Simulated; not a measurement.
# Collinear magnetic orders of EuAg2Ge2

A self-consistent run ends on one state, which hangs on the start. Several orders of EuAg2Ge2 are therefore started and their energies compared.

Calculated with an electronic-structure code; PBEsol with U = 3.6 eV on Eu f; plane-wave spin-polarised DFT, collinear, default PAW files, self-consistent single point.

## (1) The structure

Symmetry: I4/mmm, No. 139, tetragonal system. Conventional cell: a = 4.370 Å, b = 4.370 Å, c = 10.896 Å, α = 90.00°, β = 90.00°, γ = 90.00°. Eu has 8 Ge at 3.32 Å and 8 Ag at 3.49 Å nearest. Ag has 4 Ge at 2.66 Å and 4 Ag at 3.09 Å and 4 Eu at 3.49 Å nearest. Nearest to Ge lie 1 Ge at 2.43 Å and 4 Ag at 2.66 Å and 4 Eu at 3.32 Å. Farther neighbours are not listed.

## (2) Run 1 (ferro +)

The first start has every moment pointing the same way.

Input file input.yaml:

```yaml
crystal:
  lattice:
    - [-2.18497737, 2.18497737, 5.44799773]
    - [2.18497737, -2.18497737, 5.44799773]
    - [2.18497737, 2.18497737, -5.44799773]
  atoms:
    - { symbol: Eu, position: [0.0, 0.0, 0.0], spin: 7.0 }
    - { symbol: Ag, position: [0.75, 0.25, 0.5] }
    - { symbol: Ag, position: [0.25, 0.75, 0.5] }
    - { symbol: Ge, position: [0.38854814, 0.38854814, 0.0] }
    - { symbol: Ge, position: [0.61145186, 0.61145186, 0.0] }
magnetization:
  spin_polarized: true
kpoints:
  mp_grid: { grid: [12, 12, 12] }
hamiltonian:
  xc: pbesol
  hubbard:
    sites: [{ species: Eu, l: f, u_eff: 3.6 }]
    projectors: ortho-atomic
scf:
  occupations: { method: fermi_dirac, width: 0.1 }
  lower_state_search: "off"
checkpoint:
  write: ground.run
  compress: false
  write_wavefunctions: false
  write_every: 100000
```

Command:

```bash
> dft run input.yaml --threads 4 --pin off --max-ram 8192MiB --backend cpu --events-out ev --progress --plain --runs-dir out
```

Numbers of over 12 decimals in the logs are rounded to 6 here.

Log:

```text
basis.fft_grid_basis auto: the FFT boxes are laid along the combinations [[1, 0, 1], [0, 1, 1], [0, 0, 1]] of the cell's own vectors, 4.370, 4.370 and 6.263 Å long. The dense box has 30×30×45 points. Along the cell's own vectors, as sized, it would have 45×45×45, 2.25 times as many. Of the 16 symmetry operations that the crystal satisfies within crystal.symmetry.tolerance (time reversal apart; of a slab, those that k [...]
Engine: dft, aarch64-unknown-linux-gnu
Pseudopotentials: kind: paw
Pseudopotential: Eu, paw, valence charge 17, recommended cutoff 420 eV (normal), Eu.paw
Pseudopotential: Ag, paw, valence charge 19, recommended cutoff 420 eV (normal), Ag.paw
Pseudopotential: Ge, paw, valence charge 14, recommended cutoff 420 eV (normal), Ge.paw
Functional definition: PBEsol
  exchange = pbesol_x
  correlation = pbesol_c
Crystal: 5 atoms, lattice volume = 104.038 Å³
Basis set: ecut = 420 eV, 2083 PW (Γ), FFT grids on a1+a3, a2+a3, a3
Bands: 54, of which v1, the nominal top of the filled ones, is band 42 counted from 1 (41 counted from 0)
Symmetry: 16 space group operations
Space group: I4/mmm (ITA 139), of the structure as read, at distance tolerance 4.7e-5 Å
Magnetic group: BNS 139.531 (UNI 1191), of the structure as read, at distance tolerance 4.7e-5 Å
k-points: 163 of 1728
Non-local potential: Eu, projectors of the file, l = 0: 3, l = 1: 2, l = 2: 2, l = 3: 3
Non-local potential: Ag, projectors of the file, l = 0: 3, l = 1: 2, l = 2: 2, l = 3: 1
Non-local potential: Ge, projectors of the file, l = 0: 2, l = 1: 2, l = 2: 3, l = 3: 1
PAW form: soft (Blöchl's): semilocal exchange-correlation on the pseudo side does not see the compensation charge
PAW frozen core: Eu, regenerated for the run's functional, and the local potential with it (the file was generated under x = pbe(κ = 0.804, μ = 0.219515), c = pbe(β = 0.066725))
PAW frozen core: Ag, regenerated for the run's functional, and the local potential with it (the file was generated under x = pbe(κ = 0.804, μ = 0.219515), c = pbe(β = 0.066725))
PAW frozen core: Ge, regenerated for the run's functional, and the local potential with it (the file was generated under x = pbe(κ = 0.804, μ = 0.219515), c = pbe(β = 0.066725))
PAW one-centre angular grid: Eu, 590 points (default); XC on 64 Gauss nodes
PAW one-centre angular grid: Ag, 590 points (default); XC on 64 Gauss nodes
PAW one-centre angular grid: Ge, 590 points (default); XC on 64 Gauss nodes
Initial density: superposition of atomic densities (chi_scale 0.1, normalization cell)
Starting moments: Σ|m| = 7 μB on 1 of 5 sites
Initial wavefunctions: pseudopotential atomic-orbital guess
Functional: x = pbesol(κ = 0.804, μ = 0.123457), c = pbesol(β = 0.046)
SCF iter   1: F=—  HF=-32218.282878 eV  |F-HF|=—  |Δ(HF+E_count)|=         —  Δρ=2.07e-1 (↑2.07e-1 ↓1.57e-1)  dr2=1.60e1  dr2_m=2.97e1  M=7.359 μB ∫|m|=7.591 μB  β_m=1.00  ethr=3.10e-3  ⟨swp⟩=6.0  Hψ=56727  notcnv=0  defer=16
preconditioner: auto → Kerker (q_TF=auto, 2.627 Å⁻¹)  [metal: Δε(μ)=0.009 eV  Ē_g=14.880 eV  σ=0.100 eV  W_gap=0.02  n_scr=32 (ndim 8)  ℏωp=29.4 eV  f_vac=0.000  D(μ)=1.83/eV (n_scr^D=10)]
spin=Collinear: Kerker preconditioning applied to the charge; magnetization (m = ρ↑ − ρ↓) channel mixes plain (no charge-response kernel on spin).
SCF iter   2: F=—  HF=-32210.146618 eV  |F-HF|=—  |Δ(HF+E_count)|=    8.14e0  Δρ=4.02e-2 (↑4.02e-2 ↓2.30e-2)  dr2=3.57e0  dr2_m=5.62e-1  M=7.108 μB ∫|m|=7.310 μB  β_m=1.00  ethr=3.10e-3  ⟨swp⟩=3.5  Hψ=44219  notcnv=0  defer=391
SCF iter   3: F=—  HF=-32212.072514 eV  |F-HF|=—  |Δ(HF+E_count)|=    1.93e0  Δρ=1.09e-2 (↑1.09e-2 ↓8.42e-3)  dr2=5.46e-1  dr2_m=9.03e-3  M=7.025 μB ∫|m|=7.178 μB  β_m=1.00  ethr=3.10e-3  ⟨swp⟩=3.0  Hψ=30720  notcnv=0  defer=1375
SCF iter   4: F=—  HF=-32214.573756 eV  |F-HF|=—  |Δ(HF+E_count)|=    2.50e0  Δρ=1.13e-2 (↑1.13e-2 ↓6.15e-3)  dr2=2.29e-1  dr2_m=2.60e-2  M=6.949 μB ∫|m|=7.076 μB  β_m=0.30  ethr=6.58e-4  ⟨swp⟩=3.6  Hψ=34829  notcnv=0  defer=1610
SCF iter   5: F=—  HF=-32216.430014 eV  |F-HF|=—  |Δ(HF+E_count)|=    1.86e0  Δρ=4.39e-3 (↑2.23e-3 ↓4.39e-3)  dr2=3.87e-2  dr2_m=3.52e-3  M=7.003 μB ∫|m|=7.126 μB  β_m=1.00  ethr=2.76e-4  ⟨swp⟩=2.2  Hψ=33363  notcnv=0  defer=1573
SCF iter   6: F=—  HF=-32217.177974 eV  |F-HF|=—  |Δ(HF+E_count)|=   7.48e-1  Δρ=2.66e-3 (↑2.66e-3 ↓2.44e-3)  dr2=2.60e-2  dr2_m=1.90e-4  M=6.998 μB ∫|m|=7.114 μB  β_m=1.00  ethr=4.66e-5  ⟨swp⟩=2.2  Hψ=25874  notcnv=0  defer=1573
SCF iter   7: F=—  HF=-32217.564658 eV  |F-HF|=—  |Δ(HF+E_count)|=   3.87e-1  Δρ=2.46e-2 (↑2.46e-2 ↓1.20e-3)  dr2=6.22e-1  dr2_m=1.46e-1  M=6.784 μB ∫|m|=6.905 μB  β_m=0.30  ethr=3.13e-5  ⟨swp⟩=2.7  Hψ=30915  notcnv=0  defer=1573
SCF iter   8: F=—  HF=-32217.619194 eV  |F-HF|=—  |Δ(HF+E_count)|=   5.45e-2  Δρ=2.44e-3 (↑2.44e-3 ↓1.90e-3)  dr2=1.81e-2  dr2_m=3.70e-4  M=6.947 μB ∫|m|=7.062 μB  β_m=1.00  ethr=3.13e-5  ⟨swp⟩=2.4  Hψ=30328  notcnv=0  defer=1564
SCF iter   9: F=—  HF=-32217.682356 eV  |F-HF|=—  |Δ(HF+E_count)|=   6.32e-2  Δρ=2.61e-3 (↑2.61e-3 ↓1.68e-3)  dr2=1.91e-2  dr2_m=2.27e-4  M=6.945 μB ∫|m|=7.060 μB  β_m=0.30  ethr=2.18e-5  ⟨swp⟩=2.0  Hψ=23108  notcnv=0  defer=1563
SCF iter  10: F=—  HF=-32217.709826 eV  |F-HF|=—  |Δ(HF+E_count)|=   2.75e-2  Δρ=2.38e-3 (↑2.38e-3 ↓1.13e-3)  dr2=1.34e-3  dr2_m=2.90e-3  M=6.979 μB ∫|m|=7.093 μB  β_m=1.00  ethr=2.18e-5  ⟨swp⟩=2.1  Hψ=23950  notcnv=0  defer=1563
SCF iter  11: F=—  HF=-32217.722348 eV  |F-HF|=—  |Δ(HF+E_count)|=   1.25e-2  Δρ=9.51e-4 (↑9.51e-4 ↓1.96e-4)  dr2=9.81e-4  dr2_m=1.72e-4  M=6.979 μB ∫|m|=7.092 μB  β_m=1.00  ethr=1.61e-6  ⟨swp⟩=2.0  Hψ=23907  notcnv=0  defer=1563
SCF iter  12: F=—  HF=-32217.732176 eV  |F-HF|=—  |Δ(HF+E_count)|=   9.83e-3  Δρ=1.26e-4 (↑1.25e-4 ↓1.26e-4)  dr2=2.32e-5  dr2_m=1.26e-5  M=6.975 μB ∫|m|=7.088 μB  β_m=0.30  ethr=1.18e-6  ⟨swp⟩=2.0  Hψ=25726  notcnv=0  defer=1563
Mixer restart at iter 12: flushing history
spin-set hold released at iteration 12 (site moments contracting): the magnetisation degrees of freedom join the quasi-Newton model from the next iteration; the mixer history was flushed
SCF iter  13: F=—  HF=-32217.737176 eV  |F-HF|=—  |Δ(HF+E_count)|=   5.00e-3  Δρ=2.16e-4 (↑2.16e-4 ↓1.66e-4)  dr2=1.59e-4  dr2_m=7.53e-6  M=6.977 μB ∫|m|=7.089 μB  β_m=0.65  ethr=2.80e-8  ⟨swp⟩=2.5  Hψ=30900  notcnv=0  defer=1563
SCF iter  14: F=—  HF=-32217.742879 eV  |F-HF|=—  |Δ(HF+E_count)|=   5.70e-3  Δρ=1.83e-3 (↑1.83e-3 ↓1.33e-4)  dr2=2.76e-3  dr2_m=8.88e-4  M=6.967 μB ∫|m|=7.078 μB  β_m=0.45  ethr=2.80e-8  ⟨swp⟩=3.1  Hψ=39442  notcnv=0  defer=1563
SCF iter  15: F=—  HF=-32217.742256 eV  |F-HF|=—  |Δ(HF+E_count)|=   6.23e-4  Δρ=2.65e-4 (↑2.65e-4 ↓1.07e-4)  dr2=1.70e-5  dr2_m=3.26e-5  M=6.975 μB ∫|m|=7.087 μB  β_m=0.72  ethr=2.80e-8  ⟨swp⟩=2.7  Hψ=29410  notcnv=0  defer=1563
SCF iter  16: F=—  HF=-32217.742262 eV  |F-HF|=—  |Δ(HF+E_count)|=   6.37e-6  Δρ=1.36e-4 (↑1.36e-4 ↓3.16e-5)  dr2=8.25e-6  dr2_m=6.49e-6  M=6.975 μB ∫|m|=7.087 μB  β_m=0.86  ethr=2.05e-8  ⟨swp⟩=2.0  Hψ=24592  notcnv=0  defer=1563
SCF iter  17: F=—  HF=-32217.742262 eV  |F-HF|=—  |Δ(HF+E_count)|=   3.29e-8  Δρ=1.57e-5 (↑1.57e-5 ↓7.38e-6)  dr2=5.48e-7  dr2_m=1.94e-8  M=6.975 μB ∫|m|=7.087 μB  β_m=0.87  ethr=9.94e-9  ⟨swp⟩=2.0  Hψ=24453  notcnv=0  defer=1563
SCF iter  18: F=-32217.742262 eV  HF=-32217.742262 eV  |F-HF|=2.91e-8  |Δ(HF+E_count)|=   6.73e-8  Δρ=4.41e-6 (↑4.41e-6 ↓1.80e-6)  dr2=4.37e-8  dr2_m=4.14e-9  M=6.976 μB ∫|m|=7.087 μB  ethr=1.20e-10  ⟨swp⟩=9.6  Hψ=75763  notcnv=0
SCF 1 converged in 18 iterations: F = -32217.742262 eV  dr2 = 4.37e-8
  greatest PAW one-centre occupation: 1.001 electrons in one spin orbital (limit 2), on the Ag atom at site 2 (counted from 0), in its partial waves of l = 0
SCF converged after 18 iterations
Magnetization: 6.9756 μB (44.9878 up, 38.0122 down)
Absolute magnetization: 7.0870 μB (∫|ρ↑−ρ↓|, with the PAW one-centre terms)
Spin contamination: 0.0813 ħ² per cell (⟨S²⟩ above its minimum at these occupations)
Per-site moments (μB) at R_I (Å): [(6.869731, 1.369535), (-0.00571842, 1.095502), (-0.00571842, 1.095502), (-0.012448, 1.001863), (-0.012448, 1.001863)]
Free energy (F): -32217.742262 eV
Harris-Foulkes:  -32217.742262 eV  (|F-HF|=2.91e-8)
Internal energy: -32217.688570 eV  (E = F + TS)
E sigma→0 (E₀):  -32217.715416 eV
Entropy (-TS):   -0.053692 eV (-10.738 meV/atom)
Fermi energy:    13.113158 eV
--- Per-component energies (eV) ---
  E_band       = -774.800789
  E_kinetic    = 1628.408994
  E_local      = -11592.583792  (includes V_loc(G=0)·N_el)
  E_nonlocal   = 1482.079329
  E_hartree    = 5096.474620
  E_xc         = -694.142248
  E_vxc        = -801.822813  (∫ρ·V_xc dr)
  E_hubbard    = 0.209049  (on-site DFT+U / exact-exchange correction)
  E_vhub       = -12.006368  (the Hubbard potential's part of the band-sum identity)
  E_paw        = -17914.466821  (= ΣΔE_a)
  E_vpaw       = -1671.829274  (= ΣTr[D̂ρ^β])
  E_aug_tail   = 0.001066  (compensation charges beyond the density's cutoff)
  E_ewald      = -10226.736950
  E_core_change = 3.068182  (= ΣΔE_core)
  E_smearing   = -0.053692  (= −TS)
  E_closure    = 0.000000  (closes the sum)
  Σ components = -32217.742262   (vs F -32217.742262, Δ=0.00e0)
Occupation matrices written to <dir>
```

The job ended after 54 s (4 threads of Arm Neoverse V1, shared host; peak memory 1.6 GiB; 3.1 min of CPU time).

Site moment by atom:

```tsv
atom	site moment (μB)
Eu1	6.87
Ag2	-0.01
Ag3	-0.01
Ge4	-0.01
Ge5	-0.01
```

The run ends ferromagnetic, with moments up to 6.87 μB.

## (3) Start 2: antiferro q=(0,0,1/2) +−

Wavevectors q are in fractions of the reciprocal vectors of the first cell as typed.

Opposed moments come next; the k mesh has the same density, so that energies compare.

This order needs a doubled cell of 10 atoms.

input.yaml, the sections that differ from step 2:

```yaml
crystal:
  lattice:
    - [-2.18497737, 2.18497737, 5.44799773]
    - [2.18497737, -2.18497737, 5.44799773]
    - [4.36995474, 4.36995474, -10.89599546]
  atoms:
    - { symbol: Eu, position: [0.0, 0.0, 0.0], spin: 7.0 }
    - { symbol: Eu, position: [0.0, 0.0, 0.5], spin: -7.0 }
    - { symbol: Ag, position: [0.75, 0.25, 0.25] }
    - { symbol: Ag, position: [0.75, 0.25, 0.75] }
    - { symbol: Ag, position: [0.25, 0.75, 0.25] }
    - { symbol: Ag, position: [0.25, 0.75, 0.75] }
    - { symbol: Ge, position: [0.38854814, 0.38854814, 0.0] }
    - { symbol: Ge, position: [0.38854814, 0.38854814, 0.5] }
    - { symbol: Ge, position: [0.61145186, 0.61145186, 0.0] }
    - { symbol: Ge, position: [0.61145186, 0.61145186, 0.5] }
kpoints:
  mp_grid: { grid: [12, 12, 6] }
# magnetization, hamiltonian, scf, checkpoint: as in step 2
```

Log:

```text
[...]
Crystal: 10 atoms, lattice volume = 208.075 Å³
Basis set: ecut = 420 eV, 4113 PW (Γ)
Bands: 108, of which v1, the nominal top of the filled ones, is band 83 counted from 1 (82 counted from 0)
Symmetry: 8 space group operations
[...]
k-points: 154 of 864
[...]
Starting moments: Σ|m| = 14 μB on 2 of 10 sites
Starting magnetic order: antiferromagnet; a translation exchanges its spin sublattices: spin-degenerate at every k-point
[...]
SCF iter   1: F=—  HF=-64436.656518 eV  |F-HF|=—  |Δ(HF+E_count)|=         —  Δρ=1.84e-1 (↑1.84e-1 ↓1.84e-1)  dr2=3.22e1  dr2_m=5.94e1  M=0.000 μB ∫|m|=15.055 μB  β_m=1.00  ethr=3.10e-3  ⟨swp⟩=5.4  Hψ=52080  notcnv=0  defer=431
[...]
SCF iter  18: F=-64435.488750 eV  HF=-64435.488750 eV  |F-HF|=2.16e-8  |Δ(HF+E_count)|=   3.79e-8  Δρ=2.81e-6 (↑2.81e-6 ↓2.81e-6)  dr2=4.54e-8  dr2_m=5.91e-9  M=0.000 μB ∫|m|=14.149 μB  ethr=6.02e-11  ⟨swp⟩=11.6  Hψ=87442  notcnv=0
SCF 1 converged in 18 iterations: F = -64435.488750 eV  dr2 = 4.54e-8
[...]
SCF converged after 18 iterations
Magnetization: 0.0000 μB (83.0000 up, 83.0000 down)
Absolute magnetization: 14.1566 μB (∫|ρ↑−ρ↓|, with the PAW one-centre terms)
[...]
Per-site moments (μB) at R_I (Å): [(6.872873, 1.369535), (-6.872873, 1.369535), (4.0099203328665e-17, 1.095502), (-1.6642145116408712e-16, 1.095502), (-1.0518667083356353e-16, 1.095502), (-2.236659986600289e-16, 1.095502), (0.00275749, 1.001863), (-0.00275749, 1.001863), (0.00275749, 1.001863), (-0.00275749, 1.001863)]
Free energy (F): -64435.488750 eV
[...]
Internal energy: -64435.382023 eV  (E = F + TS)
E sigma→0 (E₀):  -64435.435387 eV
Entropy (-TS):   -0.106726 eV (-10.673 meV/atom)
Fermi energy:    13.115314 eV
[...]
Occupation matrices written to <dir>
```

Run time: 1.7 min. Hardware: 4 threads; peak memory 4.7 GiB; 6.9 min of CPU time.

Site moment by atom:

```tsv
atom	site moment (μB)
Eu1	6.87
Eu2	-6.87
Ag3	0.00
Ag4	0.00
Ag5	0.00
Ag6	0.00
Ge7	0.00
Ge8	0.00
Ge9	0.00
Ge10	0.00
```

The run ends antiferromagnetic, with moments up to 6.87 μB, 0.423 meV an atom below the first run in free energy.

## (4) Order 3, typed as antiferro q=(0,1/2,0) +−

A self-consistent run from these starting moments shows which magnetic state they lead to.

The cell is doubled to 10 atoms to hold this order.

This run holds the same structure in another cell (b 6.263 → 12.527 Å, c 12.527 → 6.263 Å).

input.yaml, the sections that differ from step 3:

```yaml
crystal:
  lattice:
    - [-2.18497737, 2.18497737, 5.44799773]
    - [4.36995474, -4.36995474, 10.89599546]
    - [2.18497737, 2.18497737, -5.44799773]
  atoms:
    - { symbol: Eu, position: [0.0, 0.0, 0.0], spin: 7.0 }
    - { symbol: Eu, position: [0.0, 0.5, 0.0], spin: -7.0 }
    - { symbol: Ag, position: [0.75, 0.125, 0.5] }
    - { symbol: Ag, position: [0.75, 0.625, 0.5] }
    - { symbol: Ag, position: [0.25, 0.375, 0.5] }
    - { symbol: Ag, position: [0.25, 0.875, 0.5] }
    - { symbol: Ge, position: [0.38854814, 0.19427407, 0.0] }
    - { symbol: Ge, position: [0.38854814, 0.69427407, 0.0] }
    - { symbol: Ge, position: [0.61145186, 0.30572593, 0.0] }
    - { symbol: Ge, position: [0.61145186, 0.80572593, 0.0] }
kpoints:
  mp_grid: { grid: [12, 6, 12] }
# magnetization, hamiltonian, scf, checkpoint: as in step 3
```

Log:

```text
[...]
Crystal: 10 atoms, lattice volume = 208.075 Å³
Basis set: ecut = 420 eV, 4117 PW (Γ), FFT grids on a1+a3, a2+2a3, a3
Bands: 108, of which v1, the nominal top of the filled ones, is band 83 counted from 1 (82 counted from 0)
Symmetry: 4 space group operations
[...]
k-points: 242 of 864
[...]
Starting moments: Σ|m| = 14 μB on 2 of 10 sites
[...]
Free energy (F): -64435.497636 eV
[...]
Internal energy: -64435.391432 eV  (E = F + TS)
E sigma→0 (E₀):  -64435.444534 eV
Entropy (-TS):   -0.106203 eV (-10.620 meV/atom)
Fermi energy:    13.115122 eV
[...]
Occupation matrices written to <dir>
[key lines of the parts left out:]
SCF converged after 18 iterations
Magnetization: 0.0000 μB (83.0000 up, 83.0000 down)
```

It took 3.1 min on 4 threads; peak memory 6.4 GiB; 12 min of CPU time.

Site moment by atom:

```tsv
atom	site moment (μB)
Eu1	6.88
Eu2	-6.88
Ag3	0.00
Ag4	0.00
Ag5	0.00
Ag6	0.00
Ge7	0.00
Ge8	0.00
Ge9	0.00
Ge10	0.00
```

The run ends antiferromagnetic, with moments up to 6.88 μB, 1.31 meV an atom below the first run in free energy.

## (5) Run 4 (antiferro q=(1/2,1/2,1/2) +−)

A self-consistent run from these starting moments shows which magnetic state they lead to.

The cell is doubled to 10 atoms to hold this order.

This run holds the same structure in another cell (a 6.263 → 12.527 Å, b 12.527 → 10.896 Å, c 6.263 → 4.370 Å, α 139.2 → 90.0°, β 139.2 → 69.6°, γ 59.1 → 29.6°).

input.yaml, the sections that differ from step 4:

```yaml
crystal:
  lattice:
    - [-4.36995474, 4.36995474, 10.89599546]
    - [0.0, 0.0, 10.89599546]
    - [0.0, 4.36995474, 0.0]
  atoms:
    - { symbol: Eu, position: [0.0, 0.0, 0.0], spin: 7.0 }
    - { symbol: Eu, position: [0.5, 0.0, 0.0], spin: -7.0 }
    - { symbol: Ag, position: [0.0, 0.25, 0.5] }
    - { symbol: Ag, position: [0.5, 0.25, 0.5] }
    - { symbol: Ag, position: [0.5, 0.75, 0.5] }
    - { symbol: Ag, position: [0.0, 0.75, 0.5] }
    - { symbol: Ge, position: [0.0, 0.38854814, 0.0] }
    - { symbol: Ge, position: [0.5, 0.38854814, 0.0] }
    - { symbol: Ge, position: [0.0, 0.61145186, 0.0] }
    - { symbol: Ge, position: [0.5, 0.61145186, 0.0] }
kpoints:
  mp_grid: { grid: [6, 12, 12] }
# magnetization, hamiltonian, scf, checkpoint: as in step 4
```

Log:

```text
[...]
Crystal: 10 atoms, lattice volume = 208.075 Å³
Basis set: ecut = 420 eV, 4117 PW (Γ)
Bands: 108, of which v1, the nominal top of the filled ones, is band 83 counted from 1 (82 counted from 0)
[... 1 set-up line left out ...]
[...]
k-points: 100 of 864
[...]
Starting moments: Σ|m| = 14 μB on 2 of 10 sites
[...]
Free energy (F): -64435.487732 eV
[...]
Internal energy: -64435.380604 eV  (E = F + TS)
E sigma→0 (E₀):  -64435.434168 eV
Entropy (-TS):   -0.107128 eV (-10.713 meV/atom)
Fermi energy:    13.111916 eV
[...]
Occupation matrices written to <dir>
[key lines of the parts left out:]
SCF converged after 18 iterations
Magnetization: 0.0000 μB (83.0000 up, 83.0000 down)
```

Wall time 84 s (4 threads); peak memory 3.4 GiB.

The run ends antiferromagnetic, with moments up to 6.87 μB, 0.321 meV an atom below the first run in free energy.

## (6) Ranking

Lowest of the starts tried; no proof of the ground state. Ranking, by row:

```tsv
typed order	final state	order kept	energy over the lowest (meV an atom)	energy (meV a magnetic atom)	largest moment (μB)	net moment (μB a cell)	atoms
antiferro q=(0,1/2,0) +-	antiferromagnetic	yes	0	0	6.882	0	10
antiferro q=(0,0,1/2) +-	antiferromagnetic	yes	0.889	4.443	6.873	0	10
antiferro q=(1/2,1/2,1/2) +-	antiferromagnetic	yes	0.99	4.952	6.871	0	10
ferro +	ferromagnetic	yes	1.311	6.556	6.87	6.976	5
```

## (7) Results

| Item | Value |
| --- | --- |
| lowest state found | antiferromagnetic (typed antiferro q=(0,1/2,0) +−) |
| largest site moment in that state | 6.88 μB |
| net moment a cell in that state | 0 μB |
| next state | antiferromagnetic, 4.44 meV a magnetic atom higher |

**Reading.** Of the runs that finished, the antiferromagnetic state from the start «antiferro q=(0,1/2,0) +−» lies lowest, with moments up to 6.88 μB, 4.4 meV a magnetic atom below the next, another antiferromagnetic state. The moments on Eu change by no more than 1 % between the orders, so they keep their size.

To bear in mind: Only free energies at a smearing of 0.1 eV are compared; with states at the Fermi level the differences shift at zero width. Only the starts of this study were tried; further patterns, canted and longer-period orders are not in the ranking. The cell is a computed entry of a database, at its computed volume; whether it is the phase that this substance takes at low temperature was not checked, so the results belong to this structure alone. The program's own search for lower states was off in the run that this rests on. The 4f shell is half filled, so it carries no orbital moment to first order.

[Logs and program files are shortened in this print: banners, set-up blocks, solver, clock and traceback lines can be left out without a mark of their own.]

[Logs are printed without paths, hosts, clocks, repeated set-up lines and the standing remarks that a program may print on its own settings, such as how far it seeks lower states.]

[Hosts, paths, dates, database ids (printed as entryN), source tags and the programs' standing remarks are cut or masked in the printed files.]

[Where a cell is said to come from a database of computed structures, the database is the Materials Project.]
